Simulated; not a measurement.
**HfO2 (P2_1/c): spin-orbit coupling beyond the local functionals**

How far does spin-orbit coupling move the gap of HfO2 (P2_1/c)?

Calculated with an electronic-structure code; density functionals with and without spin-orbit coupling, plane waves, PAW.

## 1. Starting point

Symmetry: P2_1/c, No. 14, monoclinic system. The conventional cell has a = 5.118 Å, b = 5.186 Å, c = 5.284 Å, α = 90.00°, β = 99.35°, γ = 90.00°. Nearest to Hf lie 7 O at 2.03 to 2.25 Å. O has 4 Hf at 2.14 to 2.25 Å nearest. Nearest to O lie 3 Hf at 2.03 to 2.12 Å. Farther neighbours and most contacts between anions are not listed.

The cell and positions come from the Crystallography Open Database and are kept as given unless a step says otherwise. Spin-orbit coupling is left out unless a step names it. The default PAW set here is soft_2. Its files were made with PBE.

## 2. HSE06, 2×2×2 mesh

This step: DFT, HSE06, plane waves, PAW.

Input file input.yaml:

```yaml
crystal:
  lattice:
    - [5.118, 0.0, 0.0]
    - [0.0, 5.1857, 0.0]
    - [-0.8586630598, 0.0, 5.2138671406]
  atoms:
    - { symbol: Hf, position: [0.2755, 0.0397, 0.208] }
    - { symbol: Hf, position: [0.7245, 0.5397, 0.292] }
    - { symbol: Hf, position: [0.7245, 0.9603, 0.792] }
    - { symbol: Hf, position: [0.2755, 0.4603, 0.708] }
    - { symbol: O, position: [0.4487, 0.7581, 0.4801] }
    - { symbol: O, position: [0.5513, 0.2581, 0.0199] }
    - { symbol: O, position: [0.5513, 0.2419, 0.5199] }
    - { symbol: O, position: [0.4487, 0.7419, 0.9801] }
    - { symbol: O, position: [0.0742, 0.3316, 0.3467] }
    - { symbol: O, position: [0.9258, 0.8316, 0.1533] }
    - { symbol: O, position: [0.9258, 0.6684, 0.6533] }
    - { symbol: O, position: [0.0742, 0.1684, 0.8467] }
kpoints:
  mp_grid: { grid: [2, 2, 2] }
  band_path:
    path:
      - [0.0, 0.0, 0.0]
      - [0.0, 0.5, 0.0]
      - [0.0, 0.5, 0.5]
      - [0.0, 0.0, 0.5]
      - [-0.5, 0.0, 0.5]
      - [-0.5, 0.5, 0.5]
      - [-0.5, 0.5, 0.0]
      - [-0.5, 0.0, 0.0]
    npoints: 1
hamiltonian:
  xc: hse06
scf:
  occupations: { method: fixed }
  n_extra_bands: 8
output:
  eigenvalues: true
  write_density: true
  write_potential: true
  elf: true
  volumetric_format: npy
```

Launch:

```bash
$ dft run input.yaml --threads 3 --pin off --max-ram 92160MiB --backend cuda --events-out ev --progress --plain --runs-dir out --devices 1 --max-vram 13GiB
```

Numbers of over 12 decimals in the logs are rounded to 6 here.

The log of the run:

```text
scf.n_extra_bands = 8 over 76 filled bands (N_el = 152.0): the run solves 84 bands
exact exchange: scf.exx.singularity resolves to wigner_seitz, which cuts the screened interaction at the faces of the exchange supercell's Wigner-Seitz cell, so that each pair interacts once, at the shortest of its separations (the periodic images that this leaves out come, for a point-like exchange hole, to about 0.005 eV on a filled level). The cut falls within the interaction's reach, and what an exchange supercel [...]
GPUs: using 1 of 1 available (devices: 1).
Engine: dft, x86_64-unknown-linux-gnu
Pseudopotentials: kind: paw
Pseudopotential: Hf, paw, valence charge 26, recommended cutoff 420 eV (normal), Hf.paw
Pseudopotential: O, paw, valence charge 6, recommended cutoff 420 eV (normal), O.paw
Functional definition: HSE06
  parameter a = 0.25
  parameter omega = 0.11/bohr
  exchange = pbe_x - a*pbe_x_sr(omega) + a*exact_x_sr(omega)
  correlation = pbe_c
davidson cushion auto → on  (no smearing: the cushion is to keep the highest requested band from converging to the state above it; pin scf.eigensolver.cushion to override)
device memory: the entry about to start is reckoned to put 3.1 GiB on a device that reports 41.5 GiB free (of which the cap on the GPU budget leaves the run 13.0 GiB)
GPU FFT provider: cuFFT
GPU libraries: cuBLAS 13.8.2, cuFFT 12.4.0, cuSOLVER 12.3.4
Crystal: 12 atoms, lattice volume = 138.378 Å³
Basis set: ecut = 420 eV, 2699 PW (Γ)
Bands: 84, of which v1, the nominal top of the filled ones, is band 76 counted from 1 (75 counted from 0)
Symmetry: 4 space group operations
Space group: P21/c (ITA 14), of the structure as read, at distance tolerance 5.2e-5 Å
k-points: 8
Non-local potential: Hf, projectors of the file, l = 0: 3, l = 1: 2, l = 2: 2, l = 3: 3
Non-local potential: O, projectors of the file, l = 0: 2, l = 1: 2, l = 2: 1
PAW form: soft (Blöchl's): semilocal exchange-correlation on the pseudo side does not see the compensation charge
PAW frozen core: Hf, regenerated for the run's functional, and the local potential with it (the file was generated under x = pbe(κ = 0.804, μ = 0.219515), c = pbe(β = 0.066725))
PAW frozen core: O, regenerated for the run's functional, and the local potential with it (the file was generated under x = pbe(κ = 0.804, μ = 0.219515), c = pbe(β = 0.066725))
PAW one-centre angular grid: Hf, 590 points (default); XC on 64 Gauss nodes
PAW one-centre angular grid: O, 110 points (default); XC on 96 Gauss nodes
Initial density: superposition of atomic densities (neutral atoms: chi_scale 0, normalization atom), corrected by the library's trained network
Initial wavefunctions: pseudopotential atomic-orbital guess
GPU buffer pool allocated for 46656 grid points (all kernels)
[...]
Frozen-core exchange: fock
SCF iter   1: F=—  HF=-67447.374162 eV  |F-HF|=—  |Δ(HF+E_count)|=         —  Δρ=1.25e-4  dr2=9.97e-6  ethr=1.37e-5  ⟨swp⟩=2.0  Hψ=1480  notcnv=0
preconditioner: auto → none  [insulator: Δε(μ)=5.763 eV  Ē_g=20.290 eV  n_scr=52 (ndim 8)  ℏωp=37.9 eV  f_vac=0.085]
SCF iter   2: F=—  HF=-67447.374184 eV  |F-HF|=—  |Δ(HF+E_count)|=   2.22e-5  Δρ=5.17e-5  dr2=1.77e-6  ethr=5.75e-9  ⟨swp⟩=5.0  Hψ=2566  notcnv=0
SCF iter   3: F=—  HF=-67447.374184 eV  |F-HF|=—  |Δ(HF+E_count)|=   6.03e-8  Δρ=2.39e-5  dr2=2.58e-7  ethr=9.23e-10  ⟨swp⟩=3.0  Hψ=1705  notcnv=0
SCF iter   4: F=—  HF=-67447.374186 eV  |F-HF|=—  |Δ(HF+E_count)|=   1.19e-6  Δρ=1.06e-5  dr2=1.17e-7  ethr=9.32e-11  ⟨swp⟩=5.5  Hψ=2315  notcnv=0
iter 5 solved again at ethr=3.15e-12 eV; its pass at ethr=7.44e-11 eV (dr2=4.79e-9 eV) is discarded
SCF iter   5: F=-67447.374186 eV  HF=-67447.374186 eV  |F-HF|=5.05e-9  |Δ(HF+E_count)|=   3.27e-8  Δρ=2.11e-6  dr2=5.93e-9  ethr=3.15e-12  ⟨swp⟩=2.5  Hψ=3229  notcnv=0
SCF 3 converged in 5 iterations: F = -67447.374186 eV  dr2 = 5.93e-9
[...]
hybrid outer 2: dexx = +9.148e-6 eV, tail = 5.81e-7 eV, Δε = 8.32e-3 eV (about 3.07e-4 eV left of the loop's levels)
device memory: the entry about to start is reckoned to put 1.2 GiB on a device that reports 40.1 GiB free (of which the cap on the GPU budget leaves the run 13.0 GiB)
NSCF: frozen V_eff on 8 k-points
hybrid SCF converged: 2 outer / 13 inner (+3 warm-up), last move |dexx| = 9.15e-6 eV, tail = 5.81e-7 eV
Stability not checked: this state was not tested for a lower state beside it, because the functional holds exact exchange (a hybrid, or Hartree-Fock), whose exchange loop this test does not read (fock_operator; see scf.lower_state_search)
Free energy (F): -67447.374185 eV
Frozen-core exchange: fock
Harris-Foulkes:  -67447.374185 eV  (|F-HF|=5.05e-9)
Internal energy: -67447.374185 eV  (E = F + TS)
E sigma→0 (E₀):  -67447.374185 eV
Fermi energy:    13.047984 eV
--- Per-component energies (eV) ---
  E_band       = -384.423536
  E_kinetic    = 3083.378231
  E_local      = -24550.919348  (includes V_loc(G=0)·N_el)
  E_nonlocal   = -4656.813962
  E_hartree    = 11228.766860
  E_xc         = -1419.045011
  E_vxc        = -1437.716843  (∫ρ·V_xc dr)
  E_exx        = -618.443852  (= α·E_x^exact, valence–valence)
  E_paw        = -28673.349781  (= ΣΔE_a)
  E_vpaw       = 5956.982227  (= ΣTr[D̂ρ^β])
  E_aug_tail   = 0.019722  (compensation charges beyond the density's cutoff)
  E_ewald      = -21845.361851
  E_core_change = 4.394808  (= ΣΔE_core)
  E_smearing   = -0.000000  (= −TS)
  E_closure    = -0.000000  (closes the sum)
  Σ components = -67447.374185   (vs F -67447.374185, Δ=0.00e0)
--- Band table (eV; the first three rows and the last of 8) ---
  k-point 0: bands = [... 72 lower, 12.5224, 12.5259, 12.8829, 13.0480, 19.2630, 19.9198, 20.0589, 20.3447, ... 4 higher]
  k-point 1: bands = [... 72 lower, 12.1786, 12.1786, 12.5439, 12.5439, 19.5350, 19.5350, 20.0500, 20.0500, ... 4 higher]
  k-point 2: bands = [... 72 lower, 12.2169, 12.2169, 12.5927, 12.5927, 19.8602, 19.8602, 20.4119, 20.4119, ... 4 higher]
  k-point 7: bands = [... 72 lower, 11.9751, 11.9751, 12.2788, 12.2788, 19.3225, 19.3225, 20.0755, 20.0755, ... 4 higher]
```

Elapsed: 39 s, on 1 × NVIDIA H100 80GB HBM3 (shared by 6 runs) with 3 threads of AMD EPYC 7R13 (Zen 3), shared host; peak memory 1.3 GiB; 46 s of CPU time.

Numbers from this step:

```
gap                     : 5.763 eV
valence top at          : Γ
conduction bottom at    : Y_2
least direct gap        : 5.859 eV
exact-exchange fraction : 0.25
```

The gap is indirect, with the least direct gap 0.10 eV higher.

## 3. HSE06+SOC, 2×2×2 mesh

Spin-orbit coupling can split or shift the edges; a non-collinear run measures by how much.

This step: DFT, HSE06 with spin-orbit coupling, plane waves, PAW.

Changes to input.yaml since step 2:

```diff
@@ -35,8 +35,7 @@
   occupations: { method: fixed }
-  n_extra_bands: 8
+  n_extra_bands: 16
+magnetization:
+  noncollinear: true
+  spin_orbit: true
 output:
   eigenvalues: true
-  write_density: true
-  write_potential: true
-  elf: true
-  volumetric_format: npy
```

The log of the run:

```text
[...]
GPUs: using 1 of 1 available (devices: 1).
[...]
non-collinear run that drives no moment, with spin-orbit: no starting moment large enough to seed its density (crystal.atoms[].spin), no starting occupations that ask for one, no magnetisation constraint and no magnetic field, so the semilocal B_xc is pinned to zero
[...]
GPU FFT provider: cuFFT
GPU libraries: cuBLAS 13.8.2, cuFFT 12.4.0, cuSOLVER 12.3.4
Crystal: 12 atoms, lattice volume = 138.378 Å³
Basis set: ecut = 420 eV, 2699 PW (Γ)
Bands: 168, of which v1, the nominal top of the filled ones, is band 152 counted from 1 (151 counted from 0)
Symmetry: 4 space group operations + 4 with time reversal
[...]
k-points: 8
Projection manifold: j_resolved (fully-relativistic pseudo-atomic orbitals)
[...]
GPU buffer pool allocated for 46656 grid points (all kernels)
[...]
SCF iter   1: F=—  HF=-67523.223008 eV  |F-HF|=—  |Δ(HF+E_count)|=         —  Δρ=8.29e-2  dr2=8.14e0  dr2_m=0.00e0 (ungated)  ethr=1.00e-1  |M|=0.00e0 ∫|m|=0.00e0 μB  |m|>n=0.0e0 m-floor=0.0e0 τ_xc=0.0e0  β_m=0.30  ⟨swp⟩=3.0  Hψ=4915  notcnv=0
[...]
SCF iter   7: F=-67521.084616 eV  HF=-67521.085742 eV  |F-HF|=1.13e-3  |Δ(HF+E_count)|=   1.87e-3  Δρ=9.40e-4  dr2=1.23e-3  dr2_m=0.00e0 (ungated)  ethr=6.20e-6  |M|=0.00e0 ∫|m|=0.00e0 μB  |m|>n=0.0e0 m-floor=0.0e0 τ_xc=0.0e0  ⟨swp⟩=2.8  Hψ=2982  notcnv=0
SCF 1 stopped early in 7 iterations: F = -67521.084616 eV  dr2 = 1.23e-3
[...]
GPU FFT provider: cuFFT
GPU libraries: cuBLAS 13.8.2, cuFFT 12.4.0, cuSOLVER 12.3.4
Projection manifold: j_resolved (fully-relativistic pseudo-atomic orbitals)
[...]
GPU buffer pool allocated for 46656 grid points (all kernels)
[...]
Frozen-core exchange: fock
SCF iter   1: F=—  HF=-67455.422976 eV  |F-HF|=—  |Δ(HF+E_count)|=         —  Δρ=1.05e-2  dr2=1.61e-1  dr2_m=0.00e0 (ungated)  ethr=8.07e-6  |M|=0.00e0 ∫|m|=0.00e0 μB  |m|>n=0.0e0 m-floor=0.0e0 τ_xc=0.0e0  β_m=0.30  ⟨swp⟩=6.0  Hψ=6728  notcnv=0
[...]
SCF iter   9: F=-67455.287771 eV  HF=-67455.287774 eV  |F-HF|=2.80e-6  |Δ(HF+E_count)|=   3.87e-5  Δρ=4.22e-5  dr2=5.69e-6  dr2_m=0.00e0 (ungated)  ethr=1.48e-8  |M|=0.00e0 ∫|m|=0.00e0 μB  |m|>n=0.0e0 m-floor=0.0e0 τ_xc=0.0e0  ⟨swp⟩=4.0  Hψ=4141  notcnv=0
SCF 2 stopped early in 9 iterations: F = -67455.287771 eV  dr2 = 5.69e-6
[...]
hybrid outer 1: dexx = +8.904e-2 eV, tail = 4.15e-3 eV
GPU FFT provider: cuFFT
GPU libraries: cuBLAS 13.8.2, cuFFT 12.4.0, cuSOLVER 12.3.4
Projection manifold: j_resolved (fully-relativistic pseudo-atomic orbitals)
GPU buffer pool allocated for 46656 grid points (all kernels)
[...]
Frozen-core exchange: fock
SCF iter   1: F=—  HF=-67455.285282 eV  |F-HF|=—  |Δ(HF+E_count)|=         —  Δρ=1.18e-4  dr2=7.20e-6  dr2_m=0.00e0 (ungated)  ethr=1.36e-5  |M|=0.00e0 ∫|m|=0.00e0 μB  |m|>n=0.0e0 m-floor=0.0e0 τ_xc=0.0e0  β_m=0.30  ⟨swp⟩=2.1  Hψ=2962  notcnv=0
[...]
SCF iter   4: F=-67455.285306 eV  HF=-67455.285306 eV  |F-HF|=7.32e-9  |Δ(HF+E_count)|=   1.19e-6  Δρ=9.75e-6  dr2=3.86e-8  dr2_m=0.00e0 (ungated)  ethr=2.44e-11  |M|=0.00e0 ∫|m|=0.00e0 μB  |m|>n=0.0e0 m-floor=0.0e0 τ_xc=0.0e0  ⟨swp⟩=3.0  Hψ=6919  notcnv=0
SCF 3 converged in 4 iterations: F = -67455.285306 eV  dr2 = 3.86e-8
[...]
NSCF: frozen V_eff on 8 k-points
[...]
Magnetization: |M| = 0.0000 μB,  M = (+0.0000, +0.0000, +0.0000) μB
Absolute magnetization: 0.0000 μB (∫|m|)
  site 0: m = (+0.0000, +0.0000, +0.0000) μB, |m| = 0.0000 μB  (R = 0.84 Å)
  site 1: m = (+0.0000, +0.0000, +0.0000) μB, |m| = 0.0000 μB  (R = 0.84 Å)
  site 2: m = (+0.0000, +0.0000, +0.0000) μB, |m| = 0.0000 μB  (R = 0.84 Å)
  site 3: m = (+0.0000, +0.0000, +0.0000) μB, |m| = 0.0000 μB  (R = 0.84 Å)
  site 4: m = (+0.0000, +0.0000, +0.0000) μB, |m| = 0.0000 μB  (R = 0.88 Å)
  site 5: m = (+0.0000, +0.0000, +0.0000) μB, |m| = 0.0000 μB  (R = 0.88 Å)
  site 6: m = (+0.0000, +0.0000, +0.0000) μB, |m| = 0.0000 μB  (R = 0.88 Å)
  site 7: m = (+0.0000, +0.0000, +0.0000) μB, |m| = 0.0000 μB  (R = 0.88 Å)
  site 8: m = (+0.0000, +0.0000, +0.0000) μB, |m| = 0.0000 μB  (R = 0.84 Å)
  site 9: m = (+0.0000, +0.0000, +0.0000) μB, |m| = 0.0000 μB  (R = 0.84 Å)
  site 10: m = (+0.0000, +0.0000, +0.0000) μB, |m| = 0.0000 μB  (R = 0.84 Å)
  site 11: m = (+0.0000, +0.0000, +0.0000) μB, |m| = 0.0000 μB  (R = 0.84 Å)
Free energy (F): -67455.285305 eV
Frozen-core exchange: fock
[...]
Internal energy: -67455.285305 eV  (E = F + TS)
E sigma→0 (E₀):  -67455.285305 eV
Fermi energy:    13.048067 eV
[...]
--- Band table (eV; the first three rows and the last of 8) ---
  k-point 0: bands = [... 148 lower, 12.9028, 12.9028, 13.0481, 13.0481, 19.2653, 19.2653, 19.9197, 19.9197, ... 12 higher]
  k-point 1: bands = [... 148 lower, 12.5522, 12.5522, 12.5522, 12.5522, 19.5309, 19.5309, 19.5309, 19.5309, ... 12 higher]
  k-point 2: bands = [... 148 lower, 12.5989, 12.5989, 12.5989, 12.5989, 19.8491, 19.8491, 19.8491, 19.8491, ... 12 higher]
  k-point 7: bands = [... 148 lower, 12.2559, 12.2559, 12.3457, 12.3457, 19.3024, 19.3024, 19.3332, 19.3332, ... 12 higher]
```

Wall time 94 s (1 × NVIDIA H100 80GB HBM3 (shared by 6 runs) with 3 threads); peak memory 1.9 GiB; 3.2 min of CPU time.

Numbers from this step:

| Item | Value |
| --- | --- |
| gap | 5.765 eV |
| valence top at | Γ |
| conduction bottom at | Y_2 |
| least direct gap | 5.860 eV |
| exact-exchange fraction | 0.25 |

The gap is that of HSE06.

## 4. Together

Times are wall times on 1 × NVIDIA H100 80GB HBM3 (shared by 6 runs) with 3 threads of AMD EPYC 7R13 (Zen 3), shared host, good to a factor of about two.

| level | gap (eV) | with coupling (eV) | change (eV) | time | with coupling |
| --- | --- | --- | --- | --- | --- |
| HSE06 | 5.76 | 5.76 | +0.001 | 39 s | 94 s |

## 5. Results

```yaml
hse06: 5.76 eV
hse06_soc: 5.76 eV
```

**Reading.** Spin-orbit coupling changes the gap by +0.001 eV and the least direct gap by +0.001 eV.

[Paths, hosts, dates, memory and timing lines, banners, echoed tables and standing remarks are left out of the program output.]

[Logs are printed without paths, hosts, clocks, repeated set-up lines and the standing remarks that a program may print on its own settings, such as how far it seeks lower states.]

[Runs of the session that timed out or met a known fault of the program may be left out.]

[Cells called generated may have been cut or substituted from an entry of the Crystallography Open Database or the Materials Project.]

[Hosts, paths, dates, database ids (printed as entryN), source tags and the programs' standing remarks are cut or masked in the printed files.]
